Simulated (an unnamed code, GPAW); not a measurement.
# Polarisability and absorbance of two-dimensional HfS2 (model structure), part 2 of 2

A sheet has no bulk dielectric constant, so the results for HfS2 (model structure) are given per area. The structure is a model built here, which may or may not match a known phase. The cell is first relaxed with the unnamed code.

GPAW 26.7.0; DFT, revPBE, plane-wave PAW (GPAW data sets), scalar-relativistic, RPA, optical limit.

So far: Set-up; Relaxation.

## 3. Ground state

First the ground state: is it a metal or has it a gap?

This step: DFT, revPBE, plane-wave PAW (GPAW data sets), scalar-relativistic, ground state (GPAW 26.7.0).

The cell differs from the one that the last finished run ended in (c 29.703 → 18.848 Å).

gs.py reads:

```python
from ase import Atoms
from ase.dft.bandgap import bandgap
from gpaw import GPAW, PW, FermiDirac

atoms = Atoms(['Hf', 'S', 'S'],
              cell=[[3.680480265579, 0.000000003001, 0.000000000000],
                    [-1.840240135388, 3.187389406618, 0.000000000000],
                    [0.000000000000, 0.000000000000, 18.847500000000]],
              scaled_positions=[[0.000000000000, 0.000000000000, 0.500000000000],
                                [0.333333333333, 0.666666666667, 0.423266946100],
                                [0.666666666667, 0.333333333333, 0.576733053900]],
              pbc=[True, True, False])
atoms.calc = GPAW(mode=PW(450), xc='revPBE', kpts={'size': (7, 7, 1), 'gamma': True},
                  occupations=FermiDirac(0.05), maxiter=150, txt='gs.txt')
print('energy (eV)', atoms.get_potential_energy())
print('Fermi level (eV)', atoms.calc.get_fermi_level())
print('valence electrons', atoms.calc.get_number_of_electrons())
print('gap (eV)', bandgap(atoms.calc, output=None)[0])
print('direct gap (eV)', bandgap(atoms.calc, direct=True, output=None)[0])
atoms.calc.write('gs.gpw')
```

The run is started by

```bash
> OMP_NUM_THREADS=1 python gs.py
```

Numbers of over 12 decimals in the logs are rounded to 6 here.

Output:

```text
__  _  _
 | _ |_)|_||  |
 |__||  | ||/\| - 26.7.0

Versions:
  Python: 3.12.14
  ASE:    3.29.0
  Numpy:  2.5.5
  Scipy:  1.18.1
  Libxc:  7.0.0

Input parameters:
  mode=PW(ecut=450.000000),
  kpts=MonkhorstPack(size=(7, 7, 1), gamma=True),
  maxiter=150,
  occupations=Occupations(name='fermi-dirac', width=0.05, fixmagmom=False),
  xc=XC(name='revPBE')

Diagonalizing LCAO Hamiltonian
Converting LCAO to pw mode

            S

       Hf

Atoms  # Å, Bohr magnetons
|   | symbol |         x |        y |         z |    initial magnetic moments |
| 0 |     Hf |  0.000000 | 0.000000 |  9.423750 | ( 0.0000,  0.0000,  0.0000) |
| 1 |      S | -0.000000 | 2.124926 |  7.977524 | ( 0.0000,  0.0000,  0.0000) |
| 2 |      S |  1.840240 | 1.062463 | 10.869976 | ( 0.0000,  0.0000,  0.0000) |

Unit cell  # Å
| periodic |         x |        y |         z |   lengths |     angles |
|      yes |  3.680480 | 0.000000 |  0.000000 |  3.680480 |  90.000000 |
|      yes | -1.840240 | 3.187389 |  0.000000 |  3.680480 |  90.000000 |
|       no |  0.000000 | 0.000000 | 18.847500 | 18.847500 | 120.000000 |

Number of symmetries: 12
Symmetry operations  # r_c * U_cc + t_c -> r_c
|    | kind |            matrix            |
|  0 |  σ   |  1, 1, 0,  0,-1, 0,  0, 0, 1 |
|  1 |  S6  |  1, 1, 0, -1, 0, 0,  0, 0,-1 |
|  2 |  E   |  1, 0, 0,  0, 1, 0,  0, 0, 1 |
|  3 |  C2  |  1, 0, 0, -1,-1, 0,  0, 0,-1 |
|  4 |  C2  |  0, 1, 0,  1, 0, 0,  0, 0,-1 |
|  5 |  C3  |  0, 1, 0, -1,-1, 0,  0, 0, 1 |
|  6 |  S6  |  0,-1, 0,  1, 1, 0,  0, 0,-1 |
|  7 |  σ   |  0,-1, 0, -1, 0, 0,  0, 0, 1 |
|  8 |  σ   | -1, 0, 0,  1, 1, 0,  0, 0, 1 |
|  9 |  i   | -1, 0, 0,  0,-1, 0,  0, 0,-1 |
| 10 |  C3  | -1,-1, 0,  1, 0, 0,  0, 0, 1 |
| 11 |  C2  | -1,-1, 0,  0, 1, 0,  0, 0,-1 |

BZ-sampling:
  Number of BZ points: 49
  Number of IBZ points: 8

  Monkhorst-Pack size: [7, 7, 1]
  Monkhorst-Pack shift: [0, 0, 0]

K-points  # in reciprocal-cell coordinates
|   |                                coordinates |     weight |
| 0 | (  0.00000000,   0.00000000,   0.00000000) | 0.02040816 |
| 1 | (  0.14285714,   0.00000000,   0.00000000) | 0.12244898 |
| 2 | (  0.28571429,  -0.14285714,   0.00000000) | 0.12244898 |
| 3 | (  0.28571429,   0.00000000,   0.00000000) | 0.12244898 |
| 4 | (  0.42857143,  -0.14285714,   0.00000000) | 0.24489796 |
| 5 | (  0.42857143,   0.00000000,   0.00000000) | 0.12244898 |
| 6 | (  0.42857143,   0.28571429,   0.00000000) | 0.12244898 |
| 7 | (  0.42857143,   0.42857143,   0.00000000) | 0.12244898 |

Plane wave coefficients: 4811
Cutoff: 450.000000 eV

Spin-components: 1 (collinear spins)
Bands:           19
Projectors:      16
Spin-degeneracy: 2
Datatype:        complex128

Parallelization:
  kpt:    1
  domain: 1
  band:   1

Density:
  Valence electrons: 24.0
  Components: 1
  Grid points: [20 20 96]
  Charge: 0.0  # |e|

Potential:
  Grid points: [20 20 96]

species:
  Hf:
    name:    Hafnium
    id:
    Z:       72.0
    valence: 12
    core:    60
    charge:  0.0  # [|e|]
    compensation charges:
      type: gauss
      rc: 0.41  # [Å]
      lmax: 2
    cutoffs:
      filter: 2.36  # [Å]
      core: 4.02  # [Å]
    projectors
    | kind |    occ | energy [eV] | rcut [Å] |
    |   5s |  2.000 |     -66.818 |    1.397 |
    |   6s |  2.000 |      -5.050 |    1.397 |
    |   5p |  6.000 |     -35.584 |    1.307 |
    |   6p |  0.000 |      -1.383 |    1.307 |
    |   5d |  2.000 |      -2.651 |    1.334 |
    |    d |        |      24.560 |    1.334 |

    Using partial waves for Hf as LCAO basis

  S:
    name:    Sulfur
    id:
    Z:       16.0
    valence: 6
    core:    10
    charge:  0.0  # [|e|]
    compensation charges:
      type: gauss
      rc: 0.24  # [Å]
      lmax: 2
    cutoffs:
      filter: 1.77  # [Å]
      core: 1.66  # [Å]
    projectors
    | kind |    occ | energy [eV] | rcut [Å] |
    |   3s |  2.000 |     -17.230 |    0.974 |
    |   3p |  4.000 |      -6.978 |    0.979 |
    |    s |        |       9.981 |    0.974 |
    |    p |        |      20.234 |    0.979 |
    |    d |        |       0.000 |    0.900 |

    Using partial waves for S as LCAO basis

Reference energy: -431616.054401  # eV

eigensolver:
  PPCG
  Converge bands: occupied
  niter=2

density mixing:
  MSR1-Mixer
  Pratt-step length: 0.05
  Maximum mixing coefficient: 0.75
  Old densities: 10
  SVD Regularization: 0.005
  Good broyden scale: 1.0
  Trust region scale: 1.0
  Backstep threshold: 4.0
  History deletion threshold: 6.0
  Fourier metric: weight=20.0, sigma=0.015

occupation numbers:
  Fermi-Dirac:
    width: 0.0500  # eV

poisson solver:
  ecut: 3600.000000  # eV

xc functional:
  name: revPBE with 2 nearest neighbor stencil

convergence criteria:
- Maximum [total energy] change in last 3 cyles: 0.0005 eV / valence electron
- Maximum integral of absolute [dens]ity change: 0.0001 electrons / valence electron
- Maximum integral of absolute [eigenst]ate change: 4e-08 eV^2 / valence electron
maximum number of iterations: 150

SCF iterations
|iter     |      energy | eigst |  dens |
|iter:   1||  -20.476567 | -0.08 |       |
|iter:   2||  -20.272833 | -1.55 | -1.00 |
|iter:   3||  -19.610220 | -1.03 | -1.05 |
|iter:   4||  -19.612186 | -2.17 | -1.54 |
|iter:   5||  -19.615987c| -2.92 | -1.82 |
|iter:   6||  -19.615088c| -3.17 | -2.07 |
|iter:   7||  -19.615126c| -4.12 | -3.25 |
|iter:   8||  -19.615132c| -4.64 | -3.61 |
|iter:   9||  -19.615133c| -5.16 | -4.38c|
|iter:  10||  -19.615133c| -5.60 | -5.05c|
|iter:  11||  -19.615133c| -6.09 | -5.44c|
|iter:  12||  -19.615133c| -6.54 | -5.88c|
|iter:  13||  -19.615133c| -7.03 | -6.32c|
|iter:  14||  -19.615133c| -7.45c| -6.59c|

Converged in 14 steps
Energy contributions relative to reference atoms: (reference = -431616.054401)

Energy contributions:
  Kinetic:          17.448504
  Coulomb:         -20.754975
  Zero:             -0.299967
  External:          0.000000
  Xc:              -16.008695
  Entropy:          -0.000000
  Spinorbit:         0.000000
  ----------------------------
  Free energy:     -19.615133
  Extrapolated:    -19.615133

dipole moment: (-6.682676, -11.574735, -0.000075)  # |e|*Ang

Fermi level: -2.181
Eigenvalues  # (at kpt = [0.000, 0.000, 0.000])
| band index |      eig [eV] | occ [0-2] |
|          0 |       -64.852 |     2.000 |
|        ... |               |           |
|          4 |       -15.511 |     2.000 |
|          5 |       -14.180 |     2.000 |
|          6 |        -6.717 |     2.000 |
|          7 |        -5.403 |     2.000 |
|          8 |        -5.403 |     2.000 |
|          9 |        -3.621 |     2.000 |
|         10 |        -2.880 |     2.000 |
|         11 |        -2.880 |     2.000 |
|         12 |        -0.749 |     0.000 |
|         13 |        -0.749 |     0.000 |
|         14 |         0.006 |     0.000 |
|         15 |         2.477 |     0.000 |
|         16 |         2.804 |     0.000 |
|         17 |         2.804 |     0.000 |
|         18 |         3.212 |     0.000 |

Gap: 1.453 eV
Transition (v -> c):
  (s=0, k=0, n=11, [0.00, 0.00, 0.00]) -> (s=0, k=5, n=12, [0.43, 0.00, 0.00])
Direct/indirect transitions are different
Direct gap: 2.131 eV
Transition at: (s=0, k=0, n=11, [0.00, 0.00, 0.00])
vacuum-level: 3.526  # V

--- standard output ---
energy (eV) -19.615133
Fermi level (eV) -2.181241
valence electrons 24.0
gap (eV) 1.452665
direct gap (eV) 2.130502
```

This step gave:

```
energy                 : -19.62 eV
Fermi energy           : -2.181 eV
gap on the k-mesh      : 1.453 eV
direct gap on the mesh : 2.131 eV
electrons              : 24
```

There is a gap, 1.45 eV on this mesh (points off the mesh can give less), so no carriers' term is needed.

## 4. Bands for the response

The response needs many more empty bands than the density does.

This step: DFT, revPBE, plane-wave PAW (GPAW data sets), scalar-relativistic, bands at fixed density (GPAW 26.7.0).

nscf.py reads:

```python
from ase.dft.bandgap import bandgap
from gpaw import GPAW, FermiDirac

calc = GPAW('gs.gpw').fixed_density(kpts={'size': (18, 18, 1), 'gamma': True}, nbands=55, convergence={'bands': 49},
                                    occupations=FermiDirac(0.001), txt='nscf.txt')
print('gap (eV)', bandgap(calc, output=None)[0])
print('direct gap (eV)', bandgap(calc, direct=True, output=None)[0])
print('top band over the Fermi level (eV)', min(calc.get_eigenvalues(kpt=k)[48] for k in range(len(calc.get_ibz_k_points()))) - calc.get_fermi_level())
calc.write('full.gpw', mode='all')
```

The run is started by

```bash
> OMP_NUM_THREADS=1 python nscf.py
```

Output:

```text
Diagonalizing LCAO Hamiltonian
Converting LCAO to pw mode
convergence criteria:
- Maximum integral of absolute [eigenst]ate change: 4e-08 eV^2 / valence electron
maximum number of iterations: 150

SCF iterations
|iter     |      energy | eigst |  dens |
|iter:   1||             | +3.47 |       |
|iter:   2||             | +2.11 |       |
|iter:   3||             | +1.20 |       |
|iter:   4||             | +0.06 |       |
|iter:   5||             | -0.82 |       |
|iter:   6||             | -1.69 |       |
|iter:   7||             | -2.40 |       |
|iter:   8||             | -3.16 |       |
|iter:   9||             | -3.79 |       |
|iter:  10||             | -4.49 |       |
|iter:  11||             | -5.08 |       |
|iter:  12||             | -5.76 |       |
|iter:  13||             | -6.32 |       |
|iter:  14||             | -6.90 |       |
|iter:  15||             | -7.29 |       |
|iter:  16||             | -7.66c|       |
SCF steps: 16
  __  _  _
 | _ |_)|_||  |
 |__||  | ||/\| - 26.7.0

Versions:
  Python: 3.12.14
  ASE:    3.29.0
  Numpy:  2.5.5
  Scipy:  1.18.1
  Libxc:  7.0.0

Input parameters:
  mode=PW(ecut=450.000000),
  convergence={'bands': 49},
  gpts=array([20, 20, 96]),
  kpts=MonkhorstPack(size=(18, 18, 1), gamma=True),
  maxiter=150,
  nbands=55,
  occupations=Occupations(name='fermi-dirac', width=0.001, fixmagmom=False),
  parallel={},
  xc=XC(name='revPBE')

--- standard output ---
gap (eV) 1.421955
direct gap (eV) 2.130502
top band over the Fermi level (eV) 17.499829
```

Numbers from this step:

```
gap on the k-mesh : 1.422 eV
```

## 5. Dielectric function, RPA

Local fields let the induced charge screen the field inside the cell, which as a rule lowers ε, most along directions where the density is uneven.

This step: DFT, revPBE, plane-wave PAW (GPAW data sets), scalar-relativistic, RPA, optical limit (GPAW 26.7.0).

df.py reads:

```python
from gpaw.response.df import DielectricFunction

df = DielectricFunction('full.gpw', frequencies={'type': 'nonlinear', 'domega0': 0.03, 'omega2': 8},
                        ecut=50,
                        eta=0.1,
                        nbands=49,
                        truncation='2D',
                        txt='df.txt')
for direction in ['x', 'z']:
    df.get_polarizability(xc='RPA', direction=direction, filename=f'df_{direction}.csv')
```

The run is started by

```bash
> OMP_NUM_THREADS=1 python df.py
```

Output:

```text
Using integrator: PointIntegrator
NonLinearFrequencyDescriptor(from 0.000 to 83.625 eV, 524 points)
Nonperiodic BCs:  [False False  True]
Using integrator: PointIntegrator
NonLinearFrequencyDescriptor(from 0.000 to 83.625 eV, 524 points)
Nonperiodic BCs:  [False False  True]

Calculating chi0 body with:
    Ground state adapter containing:
    Number of spins: 1
    Number of kpoints: 324
    Number of irreducible kpoints: 37
    Number of completely occupied states: 12
    Number of partially occupied states: 12

    Linear response parametrization:
    q_c: [0.0, 0.0, 0.0]
    Number of frequency points: 524
    Planewave cutoff: 50.0
    Number of bands: 49
    Number of planewaves: 177
    Broadening (eta): 0.1

Integrating chi0 body.

Symmetries of q_c:
    Direct symmetries (Uq -> q): 12
    Indirect symmetries (TUq -> q): 0
In total 12 allowed symmetries.

37 groups of equivalent kpoints. 88.580247% reduction.

Integral kind: spectral function

Calculating chi0 optical extensions with:
    Ground state adapter containing:
    Number of spins: 1
    Number of kpoints: 324
    Number of irreducible kpoints: 37
    Number of completely occupied states: 12
    Number of partially occupied states: 12

    Linear response parametrization:
    Number of frequency points: 524
    Planewave cutoff: 50.0
    Number of bands: 49
    Number of planewaves: 177
    Broadening (eta): 0.1
Integrating chi0 head and wings.

Symmetries of q_c:
    Direct symmetries (Uq -> q): 12
    Indirect symmetries (TUq -> q): 0
In total 12 allowed symmetries.

37 groups of equivalent kpoints. 88.580247% reduction.

Integral kind: spectral function wings
```

Numbers from this step:

```
static polarisability along x : 3.403 Å
strongest absorbance peak     : 6.194 eV
peak absorbance               : 14.13 %
```

Some rows of df_x.csv (energy; Re and Im without local fields; Re and Im with them):

```text
0.000000, 3.878296, -0.000000, 3.402934, -0.000000
0.460735, 3.947667, 0.031142, 3.460603, 0.025855
0.943989, 4.198815, 0.077642, 3.668343, 0.063945
1.451455, 4.811830, 0.185392, 4.168682, 0.149747
1.984998, 6.724121, 0.851025, 5.676760, 0.649870
2.546682, 5.879375, 8.690602, 5.868995, 6.599750
3.138794, -0.558240, 2.601575, -0.538669, 2.569706
3.763875, 0.824114, 1.212966, 0.629000, 1.191852
4.424758, 2.404052, 1.671477, 2.059348, 1.488167
5.124608, 3.565362, 3.315469, 3.141994, 2.699338
5.866977, 1.204171, 3.729816, 1.271440, 3.096086
6.655862, -0.323406, 3.360908, -0.155166, 3.181582
7.495775, -0.969071, 2.086344, -0.989197, 2.059298
8.391833, -0.566287, 1.773750, -0.663474, 1.655145
9.349861, -0.664450, 1.663898, -0.809135, 1.467358
10.376517, -1.188704, 1.304039, -1.232785, 1.099722
11.479449, -0.633753, 0.859850, -0.737775, 0.495978
12.667487, -0.647604, 0.865186, -0.483460, 0.564588
13.950874, -0.929833, 0.822168, -0.459346, 0.668251
15.341572, -0.869923, 0.513616, -0.467555, 0.568408
16.853625, -0.675169, 0.251831, -0.470835, 0.314932
```

Values under the direct gap are tails of Lorentzian lines. The absorbance of the free sheet, E ∥ x by photon energy; read off at these points:

```tsv
photon energy (eV)	absorbance of the free sheet, E ∥ x (%)
0.00	0
0.50	0.00903
1.00	0.0446
1.50	0.157
2.00	0.889
2.50	8.61
2.86	13.0
3.00	7.68
3.50	5.61
4.00	3.18
4.50	4.89
5.00	5.85
5.50	11.3
5.71	11.5
6.00	12.7
6.18	14.1
6.50	12.6
7.00	12.9
7.50	8.91
8.00	9.31
8.50	8.24
9.00	9.17
9.50	8.16
9.75	9.88
10.00	8.03
10.50	6.01
11.00	4.87
11.50	3.49
12.00	4.01
12.50	4.85
13.00	4.65
13.50	5.24
14.00	5.56
14.50	5.08
15.00	4.90
15.50	5.01
16.00	4.91
16.50	3.72
17.00	3.13
```

The Im polarisability per area has structure finer than the step of the table below, so its rows give means over 0.5 eV, whole bins alone (the curve runs from 0 to 17.5 eV). Peaks (eV: height): E ∥ x 2.86: 8.24, 6.18: 4.21; E ∥ z 12.18: 0.300, 15.15: 0.337, 17.07: 0.437.

Values under the direct gap are tails of Lorentzian lines. The Im polarisability per area by photon energy; means over each step:

```tsv
photon energy (eV)	E ∥ x (Å)	E ∥ z (Å)
0.5	0.0288	1.4e-4
1.0	0.0719	2.9e-4
1.5	0.175	4.6e-4
2.0	0.942	7.1e-4
2.5	5.40	0.00185
3.0	4.97	0.00332
3.5	2.19	0.00514
4.0	1.29	0.0112
4.5	1.60	0.0112
5.0	2.15	0.00835
5.5	3.58	0.0148
6.0	3.74	0.0310
6.5	3.48	0.0574
7.0	3.22	0.0435
7.5	2.18	0.0391
8.0	1.96	0.0439
8.5	1.73	0.0624
9.0	1.74	0.0565
9.5	1.57	0.0664
10.0	1.44	0.0715
10.5	0.960	0.123
11.0	0.700	0.125
11.5	0.534	0.169
12.0	0.559	0.260
12.5	0.618	0.228
13.0	0.626	0.220
13.5	0.663	0.226
14.0	0.647	0.183
14.5	0.571	0.183
15.0	0.534	0.285
15.5	0.535	0.313
16.0	0.475	0.317
16.5	0.369	0.379
17.0	0.313	0.426
```

The Re polarisability per area by photon energy:

```tsv
photon energy (eV)	E ∥ x (Å)	E ∥ z (Å)
0.0	3.40	0.331
0.5	3.47	0.331
1.0	3.71	0.333
1.5	4.24	0.334
2.0	5.76	0.337
2.5	6.51	0.341
3.0	-1.80	0.345
3.5	-0.189	0.351
4.0	1.43	0.354
4.5	2.08	0.356
5.0	2.96	0.366
5.5	1.61	0.380
6.0	1.57	0.404
6.5	-0.156	0.377
7.0	-0.573	0.375
7.5	-0.983	0.394
8.0	-0.887	0.409
8.5	-0.572	0.405
9.0	-0.813	0.422
9.5	-0.690	0.434
10.0	-1.11	0.470
10.5	-1.19	0.485
11.0	-0.978	0.478
11.5	-0.717	0.521
12.0	-0.506	0.501
12.5	-0.513	0.385
13.0	-0.370	0.451
13.5	-0.465	0.409
14.0	-0.475	0.422
14.5	-0.531	0.502
15.0	-0.444	0.561
15.5	-0.507	0.478
16.0	-0.541	0.542
16.5	-0.496	0.532
17.0	-0.429	0.495
```

## 6. Outcome

| Item | Value |
| --- | --- |
| static polarisability along x | 3.40 Å |
| strongest absorbance peak | 6.19 eV |
| peak absorbance | 14.1 % |

**Reading.** At this level (revPBE, RPA) the HfS2 sheet has a static in-plane polarisability of 3.40 Å and absorbs 3.3 % of green light at normal incidence. In the base run the highest peak of the absorbance is 14.1 % of normally incident light, at 6.19 eV (E ∥ x, up to 17 eV). On the mesh the gap is 1.42 eV and the least direct gap 2.13 eV, so on this mesh the band edges lie at different points. Excitons and phonon-assisted transitions are missing; revPBE gaps are as a rule too small, which pulls the onset down and the polarisability up. Spin-orbit coupling is left out although heavy atoms are present. The sum runs over mesh points, so small or evenly spaced maxima can still be ripples of the mesh. The curves end at 17 eV, about where the summed bands run out. GPAW gives the polarisability directly, with the Coulomb interaction cut off across the sheet. In this version of GPAW the matrix elements of the optical limit are incomplete, which can lower ε − 1 by up to a tenth where first-row anions or d states rule, and shift it by more in d metals.

[Machine, clock and banner lines and Python warnings are left out of the logs.]

[Logs are printed without paths, hosts, clocks, repeated set-up lines and the standing remarks that a program may print on its own settings, such as how far it seeks lower states.]

[Hosts, paths, dates, database ids (printed as entryN), source tags and the programs' standing remarks are cut or masked in the printed files.]
